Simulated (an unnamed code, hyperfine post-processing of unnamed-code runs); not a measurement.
# 7Li NMR of paramagnetic LiMnPO4, part 2 of 2

Wanted: contact shifts and dipolar anisotropies of 7Li, 31P and 17O in paramagnetic LiMnPO4 at 340 K.

DFT, PBEsol+U, plane-wave PAW, default files, collinear spin, scalar-relativistic.

So far. Step 2 (The ferromagnetic state): Spin density in the ac plane at fractional y = 0.250, with atoms of Mn and P and O and Li within 0.2 Å of it.

## 3. One ion reversed at a time

Above the ordering point the moments are not free: their couplings set the Weiss constant, which scales every shift. Reversing one ion measures these couplings, and shows at once how much of each shift that ion sends.

Contents of input.yaml:

```yaml
crystal:
  lattice:
    - [6.3247580004, 0.0, 0.0]
    - [0.0, 5.630592, 0.0]
    - [-0.0001997867, 0.0, 8.4993559982]
  atoms:
    - { symbol: Mn, position: [0.5008238827, 0.75, 0.2496596876], spin: -4.2 }
    - { symbol: Mn, position: [0.4991761173, 0.25, 0.7503403124], spin: 4.2 }
    - { symbol: Mn, position: [0.9989912479, 0.25, 0.7496852818], spin: 4.2 }
    - { symbol: Mn, position: [0.0010087521, 0.75, 0.2503147182], spin: 4.2 }
    - { symbol: P, position: [0.7513077452, 0.25, 0.3974197226] }
    - { symbol: P, position: [0.748531503, 0.75, 0.8974020353] }
    - { symbol: P, position: [0.251468497, 0.25, 0.1025979647] }
    - { symbol: P, position: [0.2486922548, 0.75, 0.6025802774] }
    - { symbol: O, position: [0.7491436801, 0.5282747042, 0.7835621419] }
    - { symbol: O, position: [0.7491436801, 0.9717252958, 0.7835621419] }
    - { symbol: O, position: [0.7507117568, 0.0282543385, 0.2835601574] }
    - { symbol: O, position: [0.7507117568, 0.4717456615, 0.2835601574] }
    - { symbol: O, position: [0.2492882432, 0.5282543385, 0.7164398426] }
    - { symbol: O, position: [0.2492882432, 0.9717456615, 0.7164398426] }
    - { symbol: O, position: [0.2508563199, 0.4717252958, 0.2164378581] }
    - { symbol: O, position: [0.2508563199, 0.0282747042, 0.2164378581] }
    - { symbol: O, position: [0.5469019345, 0.75, 0.9982710048] }
    - { symbol: O, position: [0.9529511556, 0.25, 0.4983519795] }
    - { symbol: O, position: [0.0470488444, 0.75, 0.5016480205] }
    - { symbol: O, position: [0.4530980655, 0.25, 0.0017289952] }
    - { symbol: O, position: [0.5504508314, 0.25, 0.4993578354] }
    - { symbol: O, position: [0.9493206715, 0.75, 0.9993596338] }
    - { symbol: O, position: [0.0506793285, 0.25, 0.0006403662] }
    - { symbol: O, position: [0.4495491686, 0.75, 0.5006421646] }
    - { symbol: Li, position: [0.7517320904, 0.25, 0.0860665348] }
    - { symbol: Li, position: [0.7479587002, 0.75, 0.5860084918] }
    - { symbol: Li, position: [0.2520412998, 0.25, 0.4139915082] }
    - { symbol: Li, position: [0.2482679096, 0.75, 0.9139334652] }
magnetization:
  spin_polarized: true
kpoints:
  mp_grid: { grid: [4, 4, 3] }
scf:
  lower_state_search: "off"
  occupations: { method: fermi_dirac, width: 0.02 }
hamiltonian:
  xc: pbesol
  hubbard: [{ species: Mn, l: d, u_eff: 3.9 }]
output:
  efg:
    contact_densities: true
    quadrupole_moments_barn: { Mn: 0.33, O: -0.02558, Li: -0.0401 }
  forces: false
```

Started as:

```console
$ dft run input.yaml --threads 4 --pin off --max-ram 16384MiB --backend cpu --events-out ev --progress --plain --runs-dir out
```

Log:

```text
[a pick of lines, long numbers rounded; other set-up, energy and force rows are left out]
[...]
atom   1  Mn V_zz =    -2.637262   η = 0.7440   by run symmetry: allowed   C_q = -21.0437 MHz
[...]
atom   2  Mn V_zz =    -2.586915   η = 0.7421   by run symmetry: allowed   C_q = -20.6419 MHz
[...]
atom   3  Mn V_zz =    -2.601384   η = 0.7318   by run symmetry: allowed   C_q = -20.7574 MHz
[...]
atom   4  Mn V_zz =    -2.656540   η = 0.7319   by run symmetry: allowed   C_q = -21.1975 MHz
[...]
atom   5  P  V_zz =    -1.396269   η = 0.7552   by run symmetry: allowed
[...]
atom   6  P  V_zz =    -1.395876   η = 0.7569   by run symmetry: allowed
[...]
atom   7  P  V_zz =    -1.403185   η = 0.7540   by run symmetry: allowed
[...]
atom   8  P  V_zz =    -1.389630   η = 0.7572   by run symmetry: allowed
[...]
atom   9  O  V_zz =    +9.144931   η = 0.0906   by run symmetry: allowed   C_q = -5.6563 MHz
[...]
atom  14  O  V_zz =    +9.148357   η = 0.0912   by run symmetry: allowed   C_q = -5.6585 MHz
[...]
atom  15  O  V_zz =    +9.150657   η = 0.0938   by run symmetry: allowed   C_q = -5.6599 MHz
[...]
atom  16  O  V_zz =    +9.150657   η = 0.0938   by run symmetry: allowed   C_q = -5.6599 MHz
[...]
atom  21  O  V_zz =    +9.189242   η = 0.3957   by run symmetry: allowed   C_q = -5.6837 MHz
[...]
atom  22  O  V_zz =    +9.186958   η = 0.3953   by run symmetry: allowed   C_q = -5.6823 MHz
[...]
atom  23  O  V_zz =    +9.186634   η = 0.3957   by run symmetry: allowed   C_q = -5.6821 MHz
[...]
atom  24  O  V_zz =    +9.192429   η = 0.3966   by run symmetry: allowed   C_q = -5.6857 MHz
[...]
atom  25  Li V_zz =    -0.197853   η = 0.0838   by run symmetry: allowed   C_q = +0.1918 MHz
[...]
atom  26  Li V_zz =    -0.198071   η = 0.0842   by run symmetry: allowed   C_q = +0.1921 MHz
[...]
atom  27  Li V_zz =    -0.198127   η = 0.0851   by run symmetry: allowed   C_q = +0.1921 MHz
[...]
atom  28  Li V_zz =    -0.197796   η = 0.0828   by run symmetry: allowed   C_q = +0.1918 MHz
[...]
Occupation matrices written to <dir>
```

It took 82 s on 4 threads of Arm Neoverse V1, shared host; peak memory 2.1 GiB; 5.4 min of CPU time.

The parallel state has -28236.5654 eV at zero smearing. Each flip reverses one ion with all its periodic images. It gives an energy and, by half the change of the contact field, the share of that set of ions in each shift at 340 K (ppm; atoms of one site can get unlike shares):

```tsv
atom reversed	energy (eV)	change (meV)	Li	P	O(1)	O(2)	O(3)
Mn1	-28236.5965	-31.1	-16 / -13 / 7.3 / 7.4	3660 / 3760 / 5130 / 5190	523 / 527 / 13800 / 13900	-29 / 5.2 / 901 / 12500	-28 / 8.5 / 899 / 12600
Mn3	-28236.5965	-31.1	-16 / -13 / 7.1 / 7.5	3660 / 3770 / 5110 / 5190	523 / 527 / 13800 / 13900	-29 / 5.3 / 900 / 12500	-28 / 8.9 / 896 / 12600
```

In mean-field theory Θ = ΔE (S + 1) / (6 S k_B), as a plain mean over the flips, not weighted by how often each ion occurs: Θ = -84 K. Couplings between an ion and its own images are missing, but in this cell they lie beyond the nearest magnetic neighbours. Θ = 0 is used for the shifts.

## 4. Other levels of theory

Spin transfer to the ligands hangs on how far the functional delocalises the open shell, so other levels show how much the fields depend on it.

Contact fields (T) with all moments parallel; times on 4 threads of Arm Neoverse V1, shared host. Each level takes the cutoff that its files ask for.

```tsv
level	moment (μB)	time	Li	P	O(1)	O(2)	O(3)
PBEsol +U Mn 3.9 eV	20.00	64 s	-0.00321	3.84	6.25	2.90	2.93
r2SCAN +U Mn 2.5 eV	20.00	2 min	-0.0174	3.95	7.48	3.53	3.57
LDA +U Mn 5 eV	20.00	61 s	-0.00503	3.42	5.57	2.54	2.57
```

## 5. Scaling to the paramagnet

The shift is δ = B · g μB (S + 1) / (3 k_B (T − Θ)) with g = 2; at 340 K and Θ = 0 K one tesla gives 4610 ppm. The anisotropy is a sum over point dipoles on the Mn ions, scaled alike; on atoms bound to Mn, spin in their own p shell adds an anisotropy that this leaves out.

```tsv
site	nucleus	δ_iso (ppm)	with the calculated Θ	reduced anisotropy (ppm)	asymmetry
Li	7Li	-15	-12	-792	0.22
P	31P	17700	14200	-812	0.54
O(1)	17O	28800	23100	-3520	0.11
O(2)	17O	13300	10700	3970	0.05
O(3)	17O	13500	10800	3950	0.04
```

The reduced anisotropy is δ_zz − δ_iso, with zz the principal value farthest from δ_iso. The Weiss constant adds its own doubt: exchange couplings from semilocal functionals with a U can miss even their sign, and a Θ lower by 100 K would lower every shift by 23 %.

7Li MAS at 2.35 T (38.9 MHz), 30 kHz, 340 K; contact and dipolar shift alone, no orbital or quadrupolar part; lines under 1.5 % of the strongest are left out. NMR lines, with heights relative to the strongest:

```tsv
position (ppm)	label	intensity
-1557.7	Li -2	1.6
-786.2	Li -1	6.5
-14.8	Li centre	100
756.6	Li +1	8.6
```

31P MAS at 2.35 T (40.5 MHz), 30 kHz, 340 K; contact and dipolar shift alone, no orbital or quadrupolar part; lines under 1.5 % of the strongest are left out. Lines of the NMR spectrum (strongest = 100):

```tsv
position (ppm)	label	intensity
16230.3	P -2	1.9
16970.3	P -1	8.4
17710.3	P centre	100
18450.3	P +1	10
```

## 6. Summary of results

| Property | Result |
| --- | --- |
| spin of Mn | 2.50 |
| Weiss constant, mean field (rough, not used) | -84 K |
| 7Li contact shift at 340 K, Θ = 0 K | -15 ppm |
| 31P contact shift at 340 K, Θ = 0 K | 17700 ppm |
| 17O contact shift at 340 K, Θ = 0 K | 28800, 13300, 13500 ppm |

What this shows: At 340 K the Mn moments shift 7Li on Li by -15 ppm, 31P on P by 17700 ppm, 17O on O(1) by 28800 ppm, 17O on O(2) by 13300 ppm and 17O on O(3) by 13500 ppm, scaled with a pure Curie law. No measured Weiss constant is at hand, and the one from single flips is too rough to scale with, so the shifts are given for a pure Curie law; each 30 K of Θ would move them by about 9 %. The calculated Θ of -84 K would multiply them by 0.80. Over the levels shown that keep the moment, the field at Li runs from -0.0174 T (r2SCAN +U Mn 2.5 eV) to -0.00321 T (PBEsol +U Mn 3.9 eV). 1 further run of this session (trial settings, or flips that did not finish) is not shown. The shift of Li is negative: the spin density at the nucleus is opposite to the Mn moments, the mark of spin polarisation outweighing delocalisation. All this holds only well above the ordering temperature and the strongest exchange, neither of which is computed. The orbital (chemical) shift and the pseudocontact shift from g anisotropy are not included. For anions bound to the magnetic ion the point-dipole anisotropy lacks the spin in their own p orbitals, and their lines are broad and relax fast. The dipole sum is for a spherical crystallite; bulk susceptibility, which broadens real lines, and quadrupolar couplings are left out.

[Logs are printed without paths, hosts, clocks, repeated set-up lines and the standing remarks that a program may print on its own settings, such as how far it seeks lower states.]

[Hosts, paths, dates, database ids (printed as entryN), source tags and the programs' standing remarks are cut or masked in the printed files.]
